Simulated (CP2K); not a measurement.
# Near-edge X-ray absorption of carbon monoxide by TDDFT

Aim: the absorption lines of gas-phase carbon monoxide (C K edge), atom by atom, and how they depend on functional, basis and the core-level correction. Measured (NEXAFS, total electron yield, reported in First in-flight synchrotron X-ray absorption and photoemission study of carbon soot nanoparticles, pmc:5121651, 2016): C 1s → π* at 287.3 eV.

Method: linear-response TDDFT with core-valence separation, all-electron GAPW, in CP2K 2026.2.

Most raw output is cut from this account.

## Step 1: The starting structure

Bond lengths: C1–O2 1.128 Å.

## Step 2: Geometry

The start structure is a rough guess, built from the bonding pattern.

run.inp reads:

```
&GLOBAL
  PROJECT mol
  RUN_TYPE GEO_OPT
  PRINT_LEVEL LOW
  PREFERRED_DIAG_LIBRARY SCALAPACK
&END GLOBAL
&MOTION
  &GEO_OPT
    OPTIMIZER BFGS
    MAX_ITER 60
    MAX_FORCE 6.0E-4
    MAX_DR 6.0E-3
    RMS_DR 3.0E-3
  &END GEO_OPT
&END MOTION
&FORCE_EVAL
  &DFT
    BASIS_SET_FILE_NAME BASIS_MOLOPT_UZH
    POTENTIAL_FILE_NAME POTENTIAL_UZH
    CHARGE 0
    &MGRID
      CUTOFF 320
      REL_CUTOFF 40
    &END MGRID
    &SCF
      EPS_SCF 1.0E-6
      MAX_SCF 60
    &END SCF
    &XC
      &XC_FUNCTIONAL PBE
      &END XC_FUNCTIONAL
    &END XC
  &END DFT
  &SUBSYS
    &CELL
      ABC 9 9 9
      PERIODIC XYZ
    &END CELL
    &TOPOLOGY
      &CENTER_COORDINATES
      &END CENTER_COORDINATES
    &END TOPOLOGY
    &COORD
      C     0.564100    0.000000    0.000000
      O    -0.564100    0.000000    0.000000
    &END COORD
    &KIND C
      BASIS_SET TZV2P-MOLOPT-PBE-GTH-q4
      POTENTIAL GTH-PBE-q4
    &END KIND
    &KIND O
      BASIS_SET TZV2P-MOLOPT-PBE-GTH-q6
      POTENTIAL GTH-PBE-q6
    &END KIND
  &END SUBSYS
&END FORCE_EVAL
```

Launch:

```
> OMP_NUM_THREADS=2 cp2k.psmp -i run.inp -o run.out
```

Elapsed: 20 s, on 2 threads of Arm Neoverse V1, shared host; peak memory 0.49 GiB.

The optimisation converged. Bond lengths (Å): C1–O2 1.143.

## Step 3: C K edge, PBEh(45%), aug-cc-pVTZ

One atom of each bonding pattern is excited: C1 (bonded to O).

run.inp reads:

```
&GLOBAL
  PROJECT mol
  RUN_TYPE ENERGY
  PRINT_LEVEL LOW
  PREFERRED_DIAG_LIBRARY SCALAPACK
&END GLOBAL
&FORCE_EVAL
  &DFT
    BASIS_SET_FILE_NAME EMSL_BASIS_SETS
    POTENTIAL_FILE_NAME POTENTIAL
    AUTO_BASIS RI_XAS MEDIUM
    CHARGE 0
    &MGRID
      CUTOFF 300
      REL_CUTOFF 50
      NGRIDS 5
    &END MGRID
    &QS
      METHOD GAPW
    &END QS
    &POISSON
      PERIODIC NONE
      PSOLVER WAVELET
    &END POISSON
    &SCF
      SCF_GUESS ATOMIC
      EPS_SCF 1.0E-07
      MAX_SCF 60
    &END SCF
    &XC
      &XC_FUNCTIONAL
        &HYB_GGA_XC_PBEH
          _BETA 0.45
        &END HYB_GGA_XC_PBEH
      &END XC_FUNCTIONAL
      &HF
        FRACTION 0.45
        &MEMORY
          MAX_MEMORY 3600
        &END MEMORY
      &END HF
    &END XC
    &XAS_TDP
      &DONOR_STATES
        DEFINE_EXCITED BY_INDEX
        ATOM_LIST 1
        STATE_TYPES 1s
        N_SEARCH 2
        LOCALIZE
      &END DONOR_STATES
      TAMM_DANCOFF T
      N_EXCITED 30
      GRID C 150 200
      &KERNEL
        RI_REGION 3
        &XC_FUNCTIONAL
          &HYB_GGA_XC_PBEH
            _BETA 0.45
          &END HYB_GGA_XC_PBEH
        &END XC_FUNCTIONAL
        &EXACT_EXCHANGE
          FRACTION 0.45
        &END EXACT_EXCHANGE
      &END KERNEL
    &END XAS_TDP
    &LOCALIZE
    &END LOCALIZE
  &END DFT
  &SUBSYS
    &CELL
      ABC 10 10 10
      PERIODIC NONE
    &END CELL
    &TOPOLOGY
      &CENTER_COORDINATES
      &END CENTER_COORDINATES
    &END TOPOLOGY
    &COORD
      C     0.571377    0.000000    0.000000
      O    -0.571377   -0.000000   -0.000000
    &END COORD
    &KIND C
      BASIS_SET aug-cc-pVTZ
      POTENTIAL ALL
    &END KIND
    &KIND O
      BASIS_SET aug-cc-pVTZ
      POTENTIAL ALL
    &END KIND
  &END SUBSYS
&END FORCE_EVAL
```

Run time: 20 s. Hardware: 2 threads; peak memory 1.1 GiB; 33 s of CPU time.

92 basis functions. The leading line of an atom is its first one with 35 % of the strongest within 2.5 eV of its lowest line over the strength cut. The first lines with a strength over 0.0015, states within 0.01 eV together:

```
            atom  energy (eV)  states  strength, one atom
C1 (bonded to O)       281.66       2              0.1626
                       287.76       1              0.0052
                       288.61       2              0.0130
                       292.34       1              0.0031
                       295.00       2              0.0352
                       296.81       2              0.0274
                       297.51       1              0.0079
```

On this uncorrected scale the thresholds (GW2X ionisation energy less its shift, from the run below) lie at C1 289.2 eV; lines above them are discretised continuum.

Broadened with Gaussians of full width 0.5 eV, alike atoms added (oscillator strength per eV; rows of zeros left out):

```
E (eV)    sum
281.00  0.003
281.25  0.048
281.50  0.230
281.75  0.278
282.00  0.085
282.25  0.007
287.25  0.001
287.50  0.005
287.75  0.010
288.00  0.006
288.25  0.007
288.50  0.022
288.75  0.020
289.00  0.005
292.00  0.002
292.25  0.005
292.50  0.004
292.75  0.001
294.50  0.004
294.75  0.034
295.00  0.067
295.25  0.033
295.50  0.004
```

## Step 4: GW2X correction, C K edge

Changed: GW2X switched on. The orbitals of the earlier run with this functional and basis are copied in, so most of the SCF is skipped.

run.inp: that of step 3 with these lines changed.

```diff
@@ -25,3 +25,3 @@
     &SCF
-      SCF_GUESS ATOMIC
+      SCF_GUESS RESTART
       EPS_SCF 1.0E-07
@@ -64,2 +64,4 @@
       &END KERNEL
+      &GW2X
+      &END GW2X
     &END XAS_TDP
```

Wall time 10 s (2 threads); peak memory 1.1 GiB.

The closing ENERGY line (-112.774 Ha) differs from the SCF total energy (-113.225 Ha); it is printed after the GW2X step and isn't used here.

Against PBEh(45%) in aug-cc-pVTZ, the leading line moves by +7.52 eV, to 289.18 eV.

```
atom  GW2X shift (eV)  core ionisation energy (eV)  leading line (eV)  term value (eV)
  C1             7.52                       296.73             289.18             7.55
```

## Step 5: Another functional, C K edge

Changed: functional from PBEh(45%) to PBE0.

run.inp: that of step 3 with these lines changed.

```diff
@@ -32,3 +32,2 @@
         &HYB_GGA_XC_PBEH
-          _BETA 0.45
         &END HYB_GGA_XC_PBEH
@@ -36,3 +35,3 @@
       &HF
-        FRACTION 0.45
+        FRACTION 0.25
         &MEMORY
@@ -57,3 +56,2 @@
           &HYB_GGA_XC_PBEH
-            _BETA 0.45
           &END HYB_GGA_XC_PBEH
@@ -61,3 +59,3 @@
         &EXACT_EXCHANGE
-          FRACTION 0.45
+          FRACTION 0.25
         &END EXACT_EXCHANGE
```

Elapsed: 20 s, on 2 threads; peak memory 1.1 GiB.

Against PBEh(45%) in aug-cc-pVTZ, the leading line moves by -4.77 eV, to 276.89 eV; the strength of C1's goes from 0.1626 to 0.1332. The next line of C1 over the strength cut lies 4.26 eV higher, against 6.10.

## Step 6: Another functional, C K edge

Changed: functional from PBEh(45%) to PBE.

run.inp: that of step 3 with these lines changed.

```diff
@@ -31,12 +31,5 @@
       &XC_FUNCTIONAL
-        &HYB_GGA_XC_PBEH
-          _BETA 0.45
-        &END HYB_GGA_XC_PBEH
+        &PBE
+        &END PBE
       &END XC_FUNCTIONAL
-      &HF
-        FRACTION 0.45
-        &MEMORY
-          MAX_MEMORY 3600
-        &END MEMORY
-      &END HF
     &END XC
@@ -56,9 +49,5 @@
         &XC_FUNCTIONAL
-          &HYB_GGA_XC_PBEH
-            _BETA 0.45
-          &END HYB_GGA_XC_PBEH
+          &PBE
+          &END PBE
         &END XC_FUNCTIONAL
-        &EXACT_EXCHANGE
-          FRACTION 0.45
-        &END EXACT_EXCHANGE
       &END KERNEL
```

Elapsed: 14 s, on 2 threads; peak memory 0.83 GiB; 23 s of CPU time.

Against PBEh(45%) in aug-cc-pVTZ, the leading line moves by -11.04 eV, to 270.62 eV; the strength of C1's goes from 0.1626 to 0.0917. The next line of C1 over the strength cut lies 2.13 eV higher, against 6.10.

## Step 7: Another functional, C K edge

Changed: functional from PBEh(45%) to PBEh(60%).

run.inp: that of step 3 with these lines changed.

```diff
@@ -32,3 +32,3 @@
         &HYB_GGA_XC_PBEH
-          _BETA 0.45
+          _BETA 0.60
         &END HYB_GGA_XC_PBEH
@@ -36,3 +36,3 @@
       &HF
-        FRACTION 0.45
+        FRACTION 0.6
         &MEMORY
@@ -57,3 +57,3 @@
           &HYB_GGA_XC_PBEH
-            _BETA 0.45
+            _BETA 0.60
           &END HYB_GGA_XC_PBEH
@@ -61,3 +61,3 @@
         &EXACT_EXCHANGE
-          FRACTION 0.45
+          FRACTION 0.6
         &END EXACT_EXCHANGE
```

The job ended after 22 s (2 threads; peak memory 1.1 GiB; 36 s of CPU time).

Against PBEh(45%) in aug-cc-pVTZ, the leading line moves by +3.46 eV, to 285.12 eV; the strength of C1's goes from 0.1626 to 0.1836. The next line of C1 over the strength cut lies 7.53 eV higher, against 6.10.

## Step 8: Another basis, C K edge

Changed: basis from aug-cc-pVTZ to 6-311G**.

run.inp: that of step 3 with these lines changed.

```diff
@@ -82,3 +82,3 @@
     &KIND C
-      BASIS_SET aug-cc-pVTZ
+      BASIS_SET 6-311G**
       POTENTIAL ALL
@@ -86,3 +86,3 @@
     &KIND O
-      BASIS_SET aug-cc-pVTZ
+      BASIS_SET 6-311G**
       POTENTIAL ALL
```

Wall time 12 s (2 threads); peak memory 0.85 GiB; 20 s of CPU time.

Against PBEh(45%) in aug-cc-pVTZ, the leading line moves by -0.01 eV, to 281.65 eV. The next line of C1 over the strength cut lies 9.85 eV higher, against 6.10.

```
            atom  energy (eV)  states  strength, one atom
C1 (bonded to O)       281.65       2              0.1621
                       291.50       1              0.0053
                       295.06       2              0.0913
                       296.26       1              0.0268
```

## Step 9: Another basis, C K edge

Changed: basis from aug-cc-pVTZ to aug-pc-1.

run.inp: that of step 3 with these lines changed.

```diff
@@ -82,3 +82,3 @@
     &KIND C
-      BASIS_SET aug-cc-pVTZ
+      BASIS_SET aug-pc-1
       POTENTIAL ALL
@@ -86,3 +86,3 @@
     &KIND O
-      BASIS_SET aug-cc-pVTZ
+      BASIS_SET aug-pc-1
       POTENTIAL ALL
```

The job ended after 16 s (2 threads; peak memory 0.92 GiB; 26 s of CPU time).

Against PBEh(45%) in aug-cc-pVTZ, the leading line moves by +0.09 eV, to 281.75 eV.

```
            atom  energy (eV)  states  strength, one atom
C1 (bonded to O)       281.75       2              0.1657
                       287.85       1              0.0059
                       288.59       3              0.0125
                       292.58       1              0.0016
```

## Step 10: Full TDDFT, C K edge

Changed: the Tamm–Dancoff approximation dropped. The orbitals of the earlier run with this functional and basis are copied in, so most of the SCF is skipped.

run.inp: that of step 3 with these lines changed.

```diff
@@ -25,3 +25,3 @@
     &SCF
-      SCF_GUESS ATOMIC
+      SCF_GUESS RESTART
       EPS_SCF 1.0E-07
@@ -50,3 +50,3 @@
       &END DONOR_STATES
-      TAMM_DANCOFF T
+      TAMM_DANCOFF F
       N_EXCITED 30
```

Elapsed: 9.7 s, on 2 threads; peak memory 1.1 GiB.

Against PBEh(45%) in aug-cc-pVTZ, the leading line moves by -0.01 eV, to 281.65 eV.

## Step 11: The C K edge level by level

```
           level  exact exchange (%)  C1 (eV)
             PBE                   0   270.62
            PBE0                  25   276.89
       PBEh(45%)                  45   281.66
       PBEh(60%)                  60   285.12
PBEh(45%) + GW2X                  45   289.18
```

Leading lines.

## Step 12: Against the measurement, C K edge

Computed minus measured (eV); the lines are matched by atom and order, which is our assignment:

```
                level  C 1s → π*, 287.3 eV
                  PBE               -16.68
                 PBE0               -10.41
            PBEh(45%)                -5.64
            PBEh(60%)                -2.18
     PBEh(45%) + GW2X                +1.88
  PBEh(45%), 6-311G**                -5.65
  PBEh(45%), aug-pc-1                -5.55
PBEh(45%), full TDDFT                -5.65
```

## Step 13: Results

```json
{
  "C 1s ionisation energy, PBEh(45%) + GW2X": "C1 296.73 eV",
  "C K edge, leading lines, PBEh(45%) + GW2X": "C1 289.18 eV"
}
```

What this shows: Against the measurement, PBEh(45%) + GW2X comes nearest (1.88 eV off). One molecule doesn't rank the functionals. At the C K edge the leading line of C1 moves from 270.6 eV (PBE) to 285.1 eV (PBEh(60%)); with GW2X it lies at 289.2 eV (PBEh(45%)). Lines are vertical, at one geometry, with no vibrational structure. GW2X ionisation energies and lines can be off by 1 to 2 eV either way, and a good line position may hide errors that cancel. These values hold no scalar relativity, about 0.1 eV for C 1s. Rydberg lines, and the discretised continuum above threshold, depend on the basis and the box.

[Logs are printed without paths, hosts, clocks, repeated set-up lines and the standing remarks that a program may print on its own settings, such as how far it seeks lower states.]

[Hosts, paths, dates, database ids (printed as entryN), source tags and the programs' standing remarks are cut or masked in the printed files.]
